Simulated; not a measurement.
# PtSe2 (model structure): what the settings do to the optical spectrum, part 2 of 2

Settings are changed, step by step, from a base run on PtSe2 (model structure). The cell was made here by substitution or stacking, whether or not such a phase is known.

DFT, PBE, plane-wave PAW, default files, scalar-relativistic, independent-particle optical response without local fields.

So far. Step 4 (Scissors of 1.5 eV): The static polarisability goes from 8.55 to 5.48 Å, the least direct gap goes from 1.55 to 3.05 eV, the onset goes from 1.55 to 3.05 eV and the strongest peak, at 6.35 eV before, now lies at 3.33 eV, at about the same cost. Step 5 (Functional PBEsol): The static polarisability goes from 8.55 to 8.77 Å, the least direct gap goes from 1.55 to 1.52 eV, the onset goes from 1.55 to 1.52 eV and the strongest peak goes from 6.35 to 6.29 eV, at about the same cost.

**7. Settings drawn wide**

A run with unusual but legal settings.

The input, input.yaml:

```yaml
crystal:
  lattice:
    - [3.7483871991, -2.9e-09, 0.0]
    - [-1.874193597, 3.2461985391, 0.0]
    - [0.0, 0.0, 17.62]
  atoms:
    - { symbol: Pt, position: [0.3333333333, 0.6666666667, 0.5], spin: 0.5 }
    - { symbol: Se, position: [0.0, 0.0, 0.5742150651], spin: -1.0 }
    - { symbol: Se, position: [0.6666666667, 0.3333333333, 0.4257849349], spin: 0.5 }
kpoints:
  mp_grid: { grid: [8, 8, 1] }
scf:
  occupations: { method: fixed }
  initial_density: { chi_scale: 0.1 }
hamiltonian:
  xc: pbe
  pseudopotentials: { kind: paw }
output:
  optics:
    e_range: [0, 15]
    de: 0.05
    sigma: 0.1
    nscf_kmesh: { grid: [15, 15, 1] }
    bands: { spectra_wanted_up_to: 15 }
magnetization:
  spin_polarized: true
basis:
  ecutwfc: "550 eV"
```

Started as:

```
$ dft run input.yaml --threads 4 --pin off --max-ram 8192MiB --backend cpu --events-out ev --progress --plain --runs-dir out
```

Numbers of over 12 decimals in the logs are rounded to 6 here.

The program printed:

```text
[...]
Crystal: 3 atoms, lattice volume = 214.400 Å³
Basis set: ecut = 550 eV, 6205 PW (Γ)
Bands: 32, of which v1, the nominal top of the filled ones, is band 25 counted from 1 (24 counted from 0)
[...]
k-points: 10 of 64 (time reversal used)
[...]
SCF 1 converged in 16 iterations: F = -23462.364245 eV  dr2 = 1.12e-12
[...]
SCF converged after 16 iterations
Magnetization: 0.0000 μB (25.0000 up, 25.0000 down)
[...]
Free energy (F): -23462.364245 eV
[...]
Fermi energy:    -0.659823 eV
[...]
(head of the table of spectra)
# eps_inf(xx yy zz) = 7.093554 7.093554 3.688186
# eps_inf_bands = all
# eps_inf_summed_bands(xx yy zz) = 7.050578 7.050578 3.643658
# eps_inf_completed(xx yy zz) = 7.093554 7.093554 3.688186
# k_sum = mesh_cells
# eps2_relative_error = 0.0015
# eps_inf_relative_error = 0.0038
# f_sum_n_eff(xx yy zz) = 21.582616 21.582616 21.408786 of n_electrons = 50.000000
# f_sum_n_eff_momentum_only(xx yy zz) = 18.238129 18.238129 18.041171
# n_bands = 69
# n_bands_set_by = photon_energy
# valid_up_to_ev = 20.577372
# evaluated_top_ev = 122.000000
# all_electron_strengths = true
# band_completion = completed
# lanczos_steps = 9
# wanted_up_to_ev = 15.000000
# change_inside_cells = 0.0003 (estimated)
```

Elapsed: 52 s, on 4 threads of Intel Xeon Platinum 8559C (Emerald Rapids), shared host; peak memory 1.8 GiB; 3.2 min of CPU time.

Numbers from this step:

```
static polarisability along x                         : 8.544 Å
onset (0.5 % absorbance, or the direct gap if higher) : 1.552 eV
strongest absorbance peak                             : 6.346 eV
peak absorbance                                       : 20.83 %
least direct gap on the mesh                          : 1.552 eV
spectra valid up to                                   : 20.58 eV
program's estimate of the k-sum error in Im epsilon   : 0.15 %
electrons in the f-sum                                : 21.58
```

The absorbance of the free sheet has structure finer than the step of the table below, so its rows give means over 0.25 eV, whole bins alone (the curve runs from 0 to 15 eV). Peaks (eV: height): base run 1.850: 19.9, 2.750: 16.2, 3.550: 11.9, 5.100: 7.80, 6.350: 20.9, 10.850: 11.7, 12.300: 15.6; settings drawn wide 1.850: 19.9, 2.750: 16.2, 3.550: 11.9, 5.100: 7.80, 6.350: 20.8, 10.850: 11.6, 12.300: 15.6.

The runs together. Absorbance of the free sheet against photon energy; means over each step:

```
photon energy (eV)  base run (%)  settings drawn wide (%)
              1.00             0                        0
              1.25        0.0718                   0.0715
              1.50          6.14                     6.13
              1.75          17.4                     17.4
              2.00          16.3                     16.3
              2.25          11.5                     11.5
              2.50          12.0                     12.0
              2.75          15.4                     15.4
              3.00          11.6                     11.6
              3.25          9.04                     9.04
              3.50          10.9                     10.9
              3.75          10.2                     10.2
              4.00          7.76                     7.76
              4.25          6.12                     6.12
              4.50          6.05                     6.06
              4.75          6.07                     6.07
              5.00          6.28                     6.28
              5.25          5.66                     5.65
              5.50          5.94                     5.94
              5.75          11.2                     11.3
              6.00          16.0                     16.0
              6.25          18.9                     18.9
              6.50          17.2                     17.1
              6.75          12.0                     12.0
              7.00          11.3                     11.5
              7.25         10.00                     9.85
              7.50          5.93                     5.92
              7.75          5.11                     5.11
              8.00          4.98                     4.99
              8.25          4.82                     4.81
              8.50          4.62                     4.62
              8.75          4.14                     4.13
              9.00          4.54                     4.54
              9.25          5.84                     5.84
              9.50          7.52                     7.52
              9.75          6.78                     6.80
             10.00          7.44                     7.47
             10.25          7.95                     7.95
             10.50          8.53                     8.52
             10.75          10.6                     10.6
             11.00          10.6                     10.6
             11.25          9.50                     9.53
             11.50          10.6                     10.6
             11.75          9.65                     9.64
             12.00          9.44                     9.43
             12.25          13.8                     13.9
             12.50          10.0                     10.0
             12.75          8.50                     8.53
             13.00          8.75                     8.73
             13.25          7.89                     7.87
             13.50          7.59                     7.57
             13.75          7.06                     7.07
             14.00          7.29                     7.30
             14.25          6.80                     6.80
             14.50          6.56                     6.54
             14.75          7.00                     7.03
```

The static polarisability hardly moves (8.546 to 8.544 Å), the least direct gap stays at 1.55 eV, the onset stays at 1.55 eV and the strongest peak stays at 6.35 eV, at 3.5 times the base run's time.

**8. Functional LDA**

The geometry of step 3 again, with the functional changed.

This step: DFT, LDA, plane-wave PAW, default files, scalar-relativistic, independent-particle optical response without local fields.

input.yaml, the sections that differ from step 7:

```yaml
crystal:
  lattice:
    - [3.7483871991, -2.9e-09, 0.0]
    - [-1.874193597, 3.2461985391, 0.0]
    - [0.0, 0.0, 17.62]
  atoms:
    - { symbol: Pt, position: [0.3333333333, 0.6666666667, 0.5] }
    - { symbol: Se, position: [0.0, 0.0, 0.5742150651] }
    - { symbol: Se, position: [0.6666666667, 0.3333333333, 0.4257849349] }
scf:
  occupations: { method: fixed }
hamiltonian:
  xc: lda
  pseudopotentials: { kind: paw }
# kpoints, output: as in step 7
# magnetization: removed
# basis: removed
```

Total energies of two functionals don't compare.

The program printed:

```text
[...]
Crystal: 3 atoms, lattice volume = 214.400 Å³
Basis set: ecut = 420 eV, 4175 PW (Γ)
Bands: 30, of which v1, the nominal top of the filled ones, is band 25 counted from 1 (24 counted from 0)
[...]
k-points: 10 of 64
[...]
SCF 1 converged in 9 iterations: F = -23012.426520 eV  dr2 = 5.81e-12
[...]
SCF converged after 9 iterations
Free energy (F): -23012.426520 eV
[...]
Fermi energy:    -0.912291 eV
[...]
(head of the table of spectra)
# eps_inf(xx yy zz) = 7.491048 7.491048 3.745931
# eps_inf_bands = all
# eps_inf_summed_bands(xx yy zz) = 7.448238 7.448238 3.701673
# eps_inf_completed(xx yy zz) = 7.491048 7.491048 3.745931
# k_sum = mesh_cells
# eps2_relative_error = 0.0005
# eps_inf_relative_error = 0.0038
# f_sum_n_eff(xx yy zz) = 21.624720 21.624720 21.461393 of n_electrons = 50.000000
# f_sum_n_eff_momentum_only(xx yy zz) = 18.274401 18.274401 18.088888
# n_bands = 69
# n_bands_set_by = photon_energy
# valid_up_to_ev = 20.781899
# evaluated_top_ev = 122.250000
# all_electron_strengths = true
# band_completion = completed
# lanczos_steps = 8
# wanted_up_to_ev = 15.000000
# change_inside_cells = 0.0003 (estimated)
```

It took 15 s on 4 threads; peak memory 1.3 GiB.

Read-outs, printed or worked out from the files:

```
static polarisability along x                         : 9.101 Å
onset (0.5 % absorbance, or the direct gap if higher) : 1.481 eV
strongest absorbance peak                             : 1.760 eV
peak absorbance                                       : 20.03 %
least direct gap on the mesh                          : 1.481 eV
spectra valid up to                                   : 20.78 eV
program's estimate of the k-sum error in Im epsilon   : 0.05 %
electrons in the f-sum                                : 21.62
```

The absorbance of the free sheet has structure finer than the step of the table below, so its rows give means over 0.5 eV, whole bins alone (the curve runs from 0 to 15 eV). Peaks (eV: height): base run 1.85: 19.9, 2.75: 16.2, 3.55: 11.9, 5.10: 7.80, 6.35: 20.9, 10.85: 11.7, 12.30: 15.6; functional LDA 1.75: 20.0, 2.75: 16.2, 3.50: 11.9, 5.10: 8.03, 6.20: 19.7, 10.85: 11.5, 12.25: 15.2.

The runs together. Table of absorbance of the free sheet by photon energy; means over each step:

```
photon energy (eV)  base run (%)  functional LDA (%)
               0.5             0                   0
               1.0        8.9e-5             0.00357
               1.5          6.95                9.91
               2.0          16.1                14.8
               2.5          12.5                12.6
               3.0          12.0                11.3
               3.5          10.3                10.4
               4.0          8.02                7.71
               4.5          6.00                6.37
               5.0          6.35                6.59
               5.5          6.48                8.49
               6.0          15.6                16.9
               6.5          16.8                15.3
               7.0          11.5                10.1
               7.5          6.30                6.37
               8.0          4.95                4.61
               8.5          4.57                4.57
               9.0          4.63                4.99
               9.5          7.07                7.40
              10.0          7.35                6.95
              10.5          8.73                9.08
              11.0          10.5                10.3
              11.5          10.2                9.90
              12.0          10.3                10.6
              12.5          10.7                9.85
              13.0          8.54                8.44
              13.5          7.49                7.38
              14.0          7.14                6.87
              14.5          6.73                6.58
```

The static polarisability goes from 8.55 to 9.10 Å, the least direct gap goes from 1.55 to 1.48 eV, the onset goes from 1.55 to 1.48 eV and the strongest peak, at 6.35 eV before, now lies at 1.76 eV (another peak of like height takes the lead), at about the same cost.

**9. Cost and result**

Missteps, static runs and runs along another axis are left out of this table.

Times are for 4 threads of Intel Xeon Platinum 8559C (Emerald Rapids), shared host. The runs compared:

```
no.                  run  static polarisability along x (Å)  onset (0.5 % absorbance, or the direct gap if higher) (eV)  strongest absorbance peak (eV)  time  memory (GiB)
  1             spectrum                              8.546                                                       1.551                           6.347  15 s           1.3
  2   scissors of 1.5 eV                              5.481                                                       3.051                           3.329  14 s           1.3
  3    functional PBEsol                              8.768                                                       1.522                           6.294  14 s           1.3
  4  settings drawn wide                              8.544                                                       1.552                           6.346  52 s           1.8
  5       functional LDA                              9.101                                                       1.481                           1.760  15 s           1.3
```

**10. Results**

```json
{
  "static polarisability along x": "8.55 Å",
  "onset (0.5 % absorbance, or the direct gap if higher)": "1.55 eV",
  "strongest absorbance peak": "6.35 eV",
  "peak absorbance": "20.9 %"
}
```

**Reading.** The static polarisability, missteps apart, moves most in “scissors of 1.5 eV” (-36 %), “functional LDA” (+7 %) and “functional PBEsol” (+3 %). It changes by under 1 % in “settings drawn wide”. Lines 0.1 eV wide carry a tail of absorption under the direct gap, past the threshold already at 1.37 eV. Across the runs of step 9 the static polarisability along x runs from 5.48 Å (scissors of 1.5 eV) to 9.10 Å (functional LDA), while the wall time spans a factor of 3.8. Excitons and phonon-assisted transitions are missing, and so are local fields; PBE gaps are as a rule too small, which pulls the onset down and the polarisability up. In the base run ε includes the program's bounded estimate of what the bands above those summed add. Spin-orbit coupling is left out although heavy atoms are present. In the base run the cell is 17.6 Å high, and the in-plane polarisability is (ε − 1) times that height over 4π; a run in another cell uses its own height.

[Logs are printed without paths, hosts, clocks, repeated set-up lines and the standing remarks that a program may print on its own settings, such as how far it seeks lower states.]

[Hosts, paths, dates, database ids (printed as entryN), source tags and the programs' standing remarks are cut or masked in the printed files.]
